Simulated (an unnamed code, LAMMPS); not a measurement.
**A ladder of settings on glassy 67P2O5-33MgO (mol %) (80 atoms)**

Aim: see how far forces, energy, pressure and gap of glassy 67P2O5-33MgO (mol %) (80 atoms) move when the settings change, and what each change costs. A setting counts as converged where the r.m.s. difference of forces stays under 1 % of the r.m.s. force.

Calculated with the unnamed code; Kohn-Sham DFT, PBE, PAW (set soft_2), plane waves.

**1. The starting structure**

The cell holds 80 atoms: 20 P, 5 Mg and 55 O. Cell: a = 10.514 Å, b = 10.514 Å, c = 10.514 Å, α = 90.0°, β = 90.0°, γ = 90.0°. 80 atoms (20 P, 5 Mg, 55 O) placed at random at 2.32 g/cm³, melted at 4000 K for 10 ps at fixed volume with the Morse and Coulomb pair potential with partial charges (Pedone, Malavasi, Menziani, Cormack and Segre, J. Phys. Chem. B 110, 11780 (2006)). Quenched from 4000 K to 300 K at 25 K/ps and fixed volume, held 5 ps.

What the set-up can't give: The quench rate of 25 K/ps is many orders above laboratory rates, so the cell is likely richer in defects and strain than a real sample. The starting topology of bonds comes from the classical model, and needn't be the one that DFT or experiment would give. Sampling is at Γ alone, for a cell whose shortest periodic width is 11 Å.

**2. How the cell was made**

A classical potential makes the cell.

This step: classical MD, Morse and Coulomb pair potential with partial charges (Pedone, Malavasi, Menziani, Cormack and Segre, J. Phys. Chem. B 110, 11780 (2006)) (LAMMPS 22 Jul 2025 - Update 4).

in.lmp reads:

```
# melt-quench of P20Mg5O55
units metal
atom_style charge
boundary p p p
region box block 0 10.5138 0 10.5138 0 10.5138
create_box 3 box
mass 1 30.9738   # P
mass 2 24.3050   # Mg
mass 3 15.9990   # O
create_atoms 1 random 20 317138 NULL overlap 1.5 maxtry 2000
create_atoms 2 random 5 317145 NULL overlap 1.5 maxtry 2000
create_atoms 3 random 55 317152 NULL overlap 1.5 maxtry 2000
pair_style hybrid/overlay pedone 5.5 coul/long 8.0
pair_coeff * * coul/long
pair_coeff 1 3 pedone 0.831326 2.585833 1.800790 1   # P-O
pair_coeff 2 3 pedone 0.038908 2.281000 2.586153 5   # Mg-O
pair_coeff 3 3 pedone 0.042395 1.379316 3.618701 22   # O-O
set type 1 charge 3
set type 2 charge 1.2
set type 3 charge -1.2
kspace_style pppm 1.0e-4
neigh_modify delay 0 every 1 check yes
thermo_style custom step time temp pe press density
thermo_modify norm yes
timestep 0.002
thermo 100
min_style cg
minimize 1e-4 1e-4 200 2000
reset_timestep 0
velocity all create 4000 317139 mom yes dist gaussian
fix lim all nve/limit 0.05
fix lan all langevin 4000 4000 0.2 317140 zero yes
thermo 500
run 1000 post no
# [... 7 lines left out ...]
fix md all nvt temp 4000 300 0.2
run 74000 post no
unfix md
thermo 1250
fix md all nvt temp 300 300 0.2
run 2500 post no
unfix md
write_dump all custom glass.dump id type xs ys zs modify sort id
```

Command:

```bash
$ lmp -in in.lmp -log none -nocite
```

Numbers of over 12 decimals in the logs are rounded to 6 here.

Log:

```text
LAMMPS (22 Jul 2025 - Update 4)
Created orthogonal box = (0 0 0) to (10.5138 10.5138 10.5138)
Created 20 atoms
Created 5 atoms
Created 55 atoms
PPPM initialization ...
  G vector (1/distance) = 0.38573001
  grid = 12 12 12
  estimated relative force accuracy = 6.3947159e-05
   Step          Time           Temp          PotEng         Press         Density
         0   0              0             -2.1755         652000.61      2.3159996
        94   0.188          0             -20.779674     -4777.6254      2.3159996
Loop for 94 steps with 80 atoms
Minimization stats:
  Stopping criterion = energy tolerance
  Energy initial, next-to-last, final =
     -2.17549997715675  -20.7778900633822  -20.7796740476049
  Force two-norm initial, final = 367.57627 3.5305692
  Iterations, force evaluations = 94 126
   Step          Time           Temp          PotEng         Press         Density
         0   0              4000          -20.779674      32762.151      2.3159996
       500   1              2053.5224     -20.71923      -14900.81       2.3159996
      1000   2              2136.0079     -20.709776      2093.7938      2.3159996
Loop for 1000 steps with 80 atoms
   Step          Time           Temp          PotEng         Press         Density
      1000   2              2136.0079     -20.709776      2093.7938      2.3159996
      1666   3.332          4285.4567     -20.364114      43382.23       2.3159996
      2499   4.998          3925.9428     -20.44641      -27051.781      2.3159996
      3332   6.664          3690.8225     -20.457258      56415.348      2.3159996
      4165   8.33           3563.6615     -20.391642     -15696.347      2.3159996
      4998   9.996          4382.8731     -20.412047     -7335.3612      2.3159996
      5831   11.662         3729.5281     -20.322849      29880.153      2.3159996
[... 1 line left out ...]
Loop for 5000 steps with 80 atoms
   Step          Time           Temp          PotEng         Press         Density
[... 11 lines left out ...]
     80000   160            284.65338     -20.979193     -29879.545      2.3159996
Loop for 74000 steps with 80 atoms
   Step          Time           Temp          PotEng         Press         Density
     80000   160            284.65338     -20.979193     -29879.545      2.3159996
     81250   162.5          281.98576     -20.982949     -11328.997      2.3159996
     82500   165            293.02904     -20.981692     -24451.14       2.3159996
Loop for 2500 steps with 80 atoms
```

**3. Plane-wave single point**

This run is the reference for what follows, at a cutoff of 420 eV.

input.yaml reads:

```yaml
crystal:
  lattice:
    - [10.5138, 0.0, 0.0]
    - [0.0, 10.5138, 0.0]
    - [0.0, 0.0, 10.5138]
  atoms:
    - { symbol: P, position: [0.41585, 0.82011, 0.05534] }
    - { symbol: P, position: [0.76361, 0.50408, 0.23571] }
    - { symbol: P, position: [0.60288, 0.23302, 0.53256] }
    - { symbol: P, position: [0.11996, 0.6611, 0.82779] }
    - { symbol: P, position: [0.94545, 0.28079, 0.92396] }
    - { symbol: P, position: [0.06395, 0.03066, 0.8233] }
    - { symbol: P, position: [0.88764, 0.50016, 0.74498] }
    - { symbol: P, position: [0.32171, 0.53221, 0.65636] }
    - { symbol: P, position: [0.22571, 0.0525, 0.07494] }
    - { symbol: P, position: [0.2633, 0.33913, 0.13755] }
    - { symbol: P, position: [0.06592, 0.23084, 0.34314] }
    - { symbol: P, position: [0.13266, 0.00742, 0.53785] }
    - { symbol: P, position: [0.68404, 0.1724, 0.99951] }
    - { symbol: P, position: [0.95021, 0.47089, 0.46117] }
    - { symbol: P, position: [0.41406, 0.0372, 0.64546] }
    - { symbol: P, position: [0.65238, 0.64714, 0.8316] }
    - { symbol: P, position: [0.18889, 0.62986, 0.10574] }
    - { symbol: P, position: [0.49867, 0.75497, 0.60062] }
    - { symbol: P, position: [0.49833, 0.40696, 0.31181] }
    - { symbol: P, position: [0.83668, 0.8939, 0.51716] }
    - { symbol: Mg, position: [0.08488, 0.74817, 0.37067] }
    - { symbol: Mg, position: [0.75999, 0.91856, 0.82239] }
    - { symbol: Mg, position: [0.6377, 0.79574, 0.30408] }
    - { symbol: Mg, position: [0.78425, 0.09489, 0.29213] }
    - { symbol: Mg, position: [0.47296, 0.40554, 0.90464] }
    - { symbol: O, position: [0.57802, 0.26625, 0.96405] }
    - { symbol: O, position: [0.732, 0.64625, 0.2449] }
    - { symbol: O, position: [0.3199, 0.70777, 0.08593] }
    - { symbol: O, position: [0.58329, 0.56069, 0.91956] }
    - { symbol: O, position: [0.87284, 0.7535, 0.53471] }
    - { symbol: O, position: [0.15044, 0.02058, 0.19008] }
    - { symbol: O, position: [0.10306, 0.03176, 0.68425] }
    - { symbol: O, position: [0.75946, 0.565, 0.77134] }
    - { symbol: O, position: [0.30948, 0.38866, 0.00732] }
    - { symbol: O, position: [0.56127, 0.77566, 0.47544] }
    - { symbol: O, position: [0.0472, 0.30868, 0.01745] }
    - { symbol: O, position: [0.38579, 0.65503, 0.60102] }
    - { symbol: O, position: [0.21084, 0.49466, 0.15922] }
    - { symbol: O, position: [0.2688, 0.19098, 0.09045] }
    - { symbol: O, position: [0.15751, 0.03545, 0.94222] }
    - { symbol: O, position: [0.53028, 0.32006, 0.42924] }
    - { symbol: O, position: [0.68012, 0.14118, 0.13834] }
    - { symbol: O, position: [0.7549, 0.93231, 0.62998] }
    - { symbol: O, position: [0.16961, 0.28747, 0.25925] }
    - { symbol: O, position: [0.23615, 0.5893, 0.76576] }
    - { symbol: O, position: [0.70721, 0.18222, 0.45364] }
    - { symbol: O, position: [0.51695, 0.82572, 0.16035] }
    - { symbol: O, position: [0.95013, 0.1804, 0.27747] }
    - { symbol: O, position: [0.96638, 0.97466, 0.52216] }
    - { symbol: O, position: [0.91574, 0.46619, 0.60602] }
    - { symbol: O, position: [0.01181, 0.34377, 0.42543] }
    - { symbol: O, position: [0.78038, 0.926, 0.38453] }
    - { symbol: O, position: [0.83858, 0.47571, 0.35989] }
    - { symbol: O, position: [0.50858, 0.13268, 0.58066] }
    - { symbol: O, position: [0.66214, 0.32114, 0.62965] }
    - { symbol: O, position: [0.29055, 0.03692, 0.55989] }
    - { symbol: O, position: [0.37866, 0.0858, 0.77189] }
    - { symbol: O, position: [0.11425, 0.1247, 0.44156] }
    - { symbol: O, position: [0.68323, 0.05968, 0.91116] }
    - { symbol: O, position: [0.42136, 0.45842, 0.72316] }
    - { symbol: O, position: [0.58321, 0.70319, 0.70753] }
    - { symbol: O, position: [0.83785, 0.46139, 0.1228] }
    - { symbol: O, position: [0.25008, 0.45281, 0.57083] }
    - { symbol: O, position: [0.33432, 0.94968, 0.07138] }
    - { symbol: O, position: [0.91651, 0.39012, 0.8333] }
    - { symbol: O, position: [0.45267, 0.89318, 0.64403] }
    - { symbol: O, position: [0.15751, 0.87145, 0.47881] }
    - { symbol: O, position: [0.39654, 0.3489, 0.22444] }
    - { symbol: O, position: [0.94553, 0.95141, 0.8385] }
    - { symbol: O, position: [0.45135, 0.80466, 0.91983] }
    - { symbol: O, position: [0.1525, 0.80137, 0.81371] }
    - { symbol: O, position: [0.99584, 0.59921, 0.77739] }
    - { symbol: O, position: [0.45053, 0.53283, 0.3555] }
    - { symbol: O, position: [0.00564, 0.16652, 0.8446] }
    - { symbol: O, position: [0.81511, 0.23108, 0.9685] }
    - { symbol: O, position: [0.10546, 0.70764, 0.19358] }
    - { symbol: O, position: [0.72379, 0.7531, 0.89184] }
    - { symbol: O, position: [0.04053, 0.57449, 0.43615] }
    - { symbol: O, position: [0.12781, 0.62555, 0.97233] }
    - { symbol: O, position: [0.63097, 0.4338, 0.25058] }
kpoints:
  mp_grid: { grid: [1, 1, 1] }
hamiltonian:
  xc: pbe
scf:
  occupations: { method: fixed }
output:
  forces: true
  stress: true
  populations: true
  dos:
    method: { smearing: { sigma: 0.08 } }
    de: 0.1
    projected: { site_lists: { Mg: [Mg], O: [O], P: [P] } }
  eigenvalues: true
  write_density: true
  write_potential: true
  volumetric_format: npy
```

Command:

```bash
$ dft run input.yaml --threads 4 --pin off --max-ram 8192MiB --backend cpu --events-out ev --progress --plain --runs-dir out
```

Log:

```text
Engine: dft, x86_64-unknown-linux-gnu
Pseudopotentials: kind: paw
Pseudopotential: P, paw, valence charge 5, recommended cutoff 420 eV (normal), P.paw
Pseudopotential: Mg, paw, valence charge 10, recommended cutoff 420 eV (normal), Mg.paw
Pseudopotential: O, paw, valence charge 6, recommended cutoff 420 eV (normal), O.paw
[... 5 lines on functional and potentials left out ...]
Crystal: 80 atoms, lattice volume = 1162.195 Å³
Basis set: ecut = 420 eV, 22743 PW (Γ), exchange–correlation on 144×144×144 points (8 copies of the dense FFT grid, shifted against one another)
Bands: 320, of which v1, the nominal top of the filled ones, is band 240 counted from 1 (239 counted from 0)
Symmetry: 1 space group operations
Space group: P1 (ITA 1), of the structure as read, at distance tolerance 1.1e-4 Å
k-points: 1
[... 7 lines on functional and potentials left out ...]
Initial density: superposition of atomic densities (neutral atoms: chi_scale 0, normalization atom), corrected by the library's trained network
Initial wavefunctions: pseudopotential atomic-orbital guess
Functional: x = pbe(κ = 0.804, μ = 0.219515), c = pbe(β = 0.066725)
SCF iter   1: F=—  HF=-55960.451099 eV  |F-HF|=—  |Δ(HF+E_count)|=         —  Δρ=4.98e-3  dr2=4.57e-1  ethr=1.77e-3  ⟨swp⟩=6.0  Hψ=1291  notcnv=0  defer=78
preconditioner: auto → Resta (q_TF=auto, 2.354 Å⁻¹)  ε∞=3.0  [insulator: Δε(μ)=2.336 eV  Ē_g=16.286 eV  n_scr=250 (ndim 8)  ℏωp=22.8 eV  f_vac=0.241  ε∞_Penn≈3.0]
SCF iter   2: F=—  HF=-55960.341799 eV  |F-HF|=—  |Δ(HF+E_count)|=   1.09e-1  Δρ=2.62e-3  dr2=9.85e-2  ethr=9.53e-5  ⟨swp⟩=3.0  Hψ=592  notcnv=0  defer=78
SCF iter   3: F=—  HF=-55960.320266 eV  |F-HF|=—  |Δ(HF+E_count)|=   2.15e-2  Δρ=1.21e-3  dr2=3.08e-2  ethr=2.05e-5  ⟨swp⟩=3.0  Hψ=423  notcnv=0  defer=78
SCF iter   4: F=—  HF=-55960.311610 eV  |F-HF|=—  |Δ(HF+E_count)|=   8.66e-3  Δρ=5.18e-4  dr2=3.57e-3  ethr=6.41e-6  ⟨swp⟩=3.0  Hψ=496  notcnv=0  defer=78
SCF iter   5: F=—  HF=-55960.311100 eV  |F-HF|=—  |Δ(HF+E_count)|=   5.10e-4  Δρ=2.48e-4  dr2=6.69e-4  ethr=7.43e-7  ⟨swp⟩=2.0  Hψ=535  notcnv=0  defer=78
SCF iter   6: F=—  HF=-55960.311093 eV  |F-HF|=—  |Δ(HF+E_count)|=   6.33e-6  Δρ=7.69e-5  dr2=5.98e-5  ethr=1.39e-7  ⟨swp⟩=3.0  Hψ=443  notcnv=0  defer=78
SCF iter   7: F=—  HF=-55960.312808 eV  |F-HF|=—  |Δ(HF+E_count)|=   1.71e-3  Δρ=4.20e-5  dr2=1.71e-5  ethr=1.25e-8  ⟨swp⟩=3.0  Hψ=644  notcnv=0  defer=78
SCF iter   8: F=—  HF=-55960.312809 eV  |F-HF|=—  |Δ(HF+E_count)|=   5.70e-7  Δρ=1.17e-5  dr2=1.51e-6  ethr=3.57e-9  ⟨swp⟩=2.0  Hψ=432  notcnv=0  defer=78
SCF iter   9: F=—  HF=-55960.312810 eV  |F-HF|=—  |Δ(HF+E_count)|=   9.02e-7  Δρ=5.85e-6  dr2=3.63e-7  ethr=3.14e-10  ⟨swp⟩=3.0  Hψ=543  notcnv=0  defer=78
SCF iter  10: F=-55960.312810 eV  HF=-55960.312810 eV  |F-HF|=1.16e-9  |Δ(HF+E_count)|=   5.11e-8  Δρ=2.40e-6  dr2=6.39e-8  ethr=2.08e-11  ⟨swp⟩=29.0  Hψ=3706  notcnv=0
SCF 1 converged in 10 iterations: F = -55960.312810 eV  dr2 = 6.39e-8
  greatest PAW one-centre occupation: 1.000 electrons in one spin orbital (limit 2), on the Mg atom at site 21 (counted from 0), in its partial waves of l = 0
WARN: The input density's exchange-correlation potential varies sharply where the density is thin. Do not read a vacuum level from v_tot or v_xc, or from such a field of the output density. On a cell that repeats whose density bears no net charge and no dipole along the vacuum's axis use v_es (v_loc + v_h of the components); [...]
SCF converged after 10 iterations
Free energy (F): -55960.312810 eV
Harris-Foulkes:  -55960.312810 eV  (|F-HF|=1.16e-9)
Internal energy: -55960.312810 eV  (E = F + TS)
E sigma→0 (E₀):  -55960.312810 eV
Fermi energy:    3.058275 eV
--- Per-component energies (eV) ---
  E_band       = -4504.312955
  E_kinetic    = 11716.786778
  E_local      = -42630.946596  (includes V_loc(G=0)·N_el)
  E_nonlocal   = 3722.611075
  E_hartree    = 15804.890152
  E_xc         = -5462.963307
  E_vxc        = -6619.880888  (∫ρ·V_xc dr)
  E_paw        = -21580.731424  (= ΣΔE_a)
  E_vpaw       = -2302.810990  (= ΣTr[D̂ρ^β])
  E_aug_tail   = 0.139516  (compensation charges beyond the density's cutoff)
  E_ewald      = -17530.099005
  E_smearing   = -0.000000  (= −TS)
  E_closure    = -0.000000  (closes the sum)
  Σ components = -55960.312810   (vs F -55960.312810, Δ=0.00e0)
--- Forces (eV/Å), atoms counted from 1 ---
  atom   1  P      2.55539335     1.03952241    -0.57232642
  atom   2  P     -0.85038581     3.49173814    -3.49772008
  atom   3  P      4.32451881     4.13290727     0.34281948
  atom   4  P      4.98265771     4.40833553    -0.66816294
  atom   5  P      2.39645993    -4.55419826     4.53557244
  atom   6  P     -3.75413026    -1.05152029     2.45980267
  atom   7  P     -0.43073118     2.48438782     0.20382968
  atom   8  P      1.24393130    -2.85362215     0.63726875
  atom   9  P     -0.77850252    -2.21496381     2.99208121
  atom  10  P      2.66744701     1.39678509    -1.89241409
  atom  11  P     -2.27265510    -2.73254818    -0.56744951
  atom  12  P     -0.73794861    -4.52129180    -2.57272061
  atom  13  P     -5.07014965    -0.97614200    -1.11087463
  atom  14  P      0.56152165     2.03472563    -4.59976478
[...]
atom  79  O     -1.41716324    -1.35906927    -0.76268430
  atom  80  O      0.42442806    -2.08436380    -1.21215914
  max |Σ_I F_I| component: 1.02e-4 eV/Å
--- Stress (GPa, compression-positive) ---
        0.205693      -1.261990      -1.084731
       -1.261989       0.300455       0.994281
       -1.084736       0.994283       0.425882
  P = ⅓ Tr σ = 0.3107 GPa (3.107 kbar)
--- Band table (eV) ---
  k-point 0: bands = ["-71.7960", "-71.2025", "-71.0389", "-70.5502", [... 304 levels ...], "12.0645", "12.1256", "12.1543", "12.2116", "12.2998", "12.3413", "12.4356", "12.4458", "12.4979", "12.5559", "12.5747", "12.6232"]
--- Löwdin populations: 80 sites ---
  site symbol       q [e]
     0      P      2.8060
     1      P      2.8014
     2      P      2.7832
[...]
79      O      6.7480
  spilling = 0.016787 (of n_electrons = 480.000000)
```

Run time: 21 s. Hardware: 4 threads of AMD EPYC 7R43, shared host; peak memory 1.4 GiB.

The program notes that the exchange-correlation potential is rough where the density is thin.

Numbers from this run:

| Item | Value |
| --- | --- |
| free energy | -55960.3128 eV |
| free energy per atom | -699.5039 eV/atom |
| SCF cycles | 10 |
| pressure | 0.3107 GPa |
| r.m.s. force component | 1.723 eV/Å |
| longest force | 6.86 eV/Å |
| Fermi energy | 3.058 eV |
| gap (highest filled to lowest empty level) | 1.725 eV |
| spilling of the projection | 0.01679 |

The r.m.s. force component of 1.7 eV/Å and the pressure of 0.31 GPa set the scale for the differences below.

**4. Cutoff 350 eV**

A lower cutoff means fewer plane waves; the question is what that does to the forces. It goes from 420 to 350 eV.

input.yaml, as its differences from that of step 3:

```diff
@@ -22,4 +22,3 @@
   eigenvalues: true
-  write_density: true
-  write_potential: true
-  volumetric_format: npy
+basis:
+  ecutwfc: "350 eV"
```

Log:

```text
Warning: basis.ecutwfc = 350 eV is below the records' recommended 420 eV, and the density's cutoff is lower with it unless basis.ecutrho_ratio is high enough to keep the records' density cutoff: compare with a run at a higher cutoff
[...]
Crystal: 80 atoms, lattice volume = 1162.195 Å³
Basis set: ecut = 350 eV, 17269 PW (Γ), exchange–correlation on 144×144×144 points (8 copies of the dense FFT grid, shifted against one another)
Bands: 320, of which v1, the nominal top of the filled ones, is band 240 counted from 1 (239 counted from 0)
Symmetry: 1 space group operations
[...]
k-points: 1
[...]
SCF iter   1: F=—  HF=-55955.574024 eV  |F-HF|=—  |Δ(HF+E_count)|=         —  Δρ=7.15e-3  dr2=5.12e-1  ethr=1.77e-3  ⟨swp⟩=6.0  Hψ=1291  notcnv=0  defer=78
[...]
SCF iter   9: F=—  HF=-55955.465400 eV  |F-HF|=—  |Δ(HF+E_count)|=   1.09e-6  Δρ=6.81e-6  dr2=4.65e-7  ethr=3.41e-10  ⟨swp⟩=3.0  Hψ=516  notcnv=0  defer=78
SCF iter  10: F=-55955.465400 eV  HF=-55955.465400 eV  |F-HF|=4.44e-9  |Δ(HF+E_count)|=   1.54e-8  Δρ=2.54e-6  dr2=6.78e-8  ethr=2.08e-11  ⟨swp⟩=21.0  Hψ=2710  notcnv=0
SCF 1 converged in 10 iterations: F = -55955.465400 eV  dr2 = 6.78e-8
[...]
SCF converged after 10 iterations
Free energy (F): -55955.465400 eV
[...]
Internal energy: -55955.465400 eV  (E = F + TS)
E sigma→0 (E₀):  -55955.465400 eV
Fermi energy:    3.056212 eV
[...]
Σ components = -55955.465400   (vs F -55955.465400, Δ=0.00e0)
--- Forces (eV/Å), atoms counted from 1 ---
  atom   1  P      2.53901536     1.04441246    -0.55963192
  atom   2  P     -0.85754842     3.48681832    -3.48873344
  atom   3  P      4.30846271     4.13621621     0.33687318
  atom   4  P      4.98368726     4.39792952    -0.66825987
[...]
atom  80  O      0.43248455    -2.07379423    -1.20413359
  max |Σ_I F_I| component: 9.70e-5 eV/Å
--- Stress (GPa, compression-positive) ---
        0.098226      -1.265924      -1.089660
       -1.265923       0.206869       1.003334
       -1.089665       1.003337       0.347032
  P = ⅓ Tr σ = 0.2174 GPa (2.174 kbar)
--- Band table (eV) ---
[...]
--- Löwdin populations: 80 sites ---
  site symbol       q [e]
     0      P      2.8013
     1      P      2.7967
     2      P      2.7784
[...]
79      O      6.7525
  spilling = 0.016528 (of n_electrons = 480.000000)
```

Run time: 14 s. Hardware: 4 threads; peak memory 1.2 GiB; 49 s of CPU time.

The program notes that the cutoff lies under the one recommended for these potentials.

Forces differ from the reference by 7.7 meV/Å r.m.s., 0.44 % of their size, within a tolerance of 1 %; the energy by +61 meV/atom, the pressure by -0.093 GPa and the gap by -0.0076 eV.

(Continued in part 2 of 3.)

[Logs are printed without paths, hosts, clocks, repeated set-up lines and the standing remarks that a program may print on its own settings, such as how far it seeks lower states.]

[Hosts, paths, dates, database ids (printed as entryN), source tags and the programs' standing remarks are cut or masked in the printed files.]
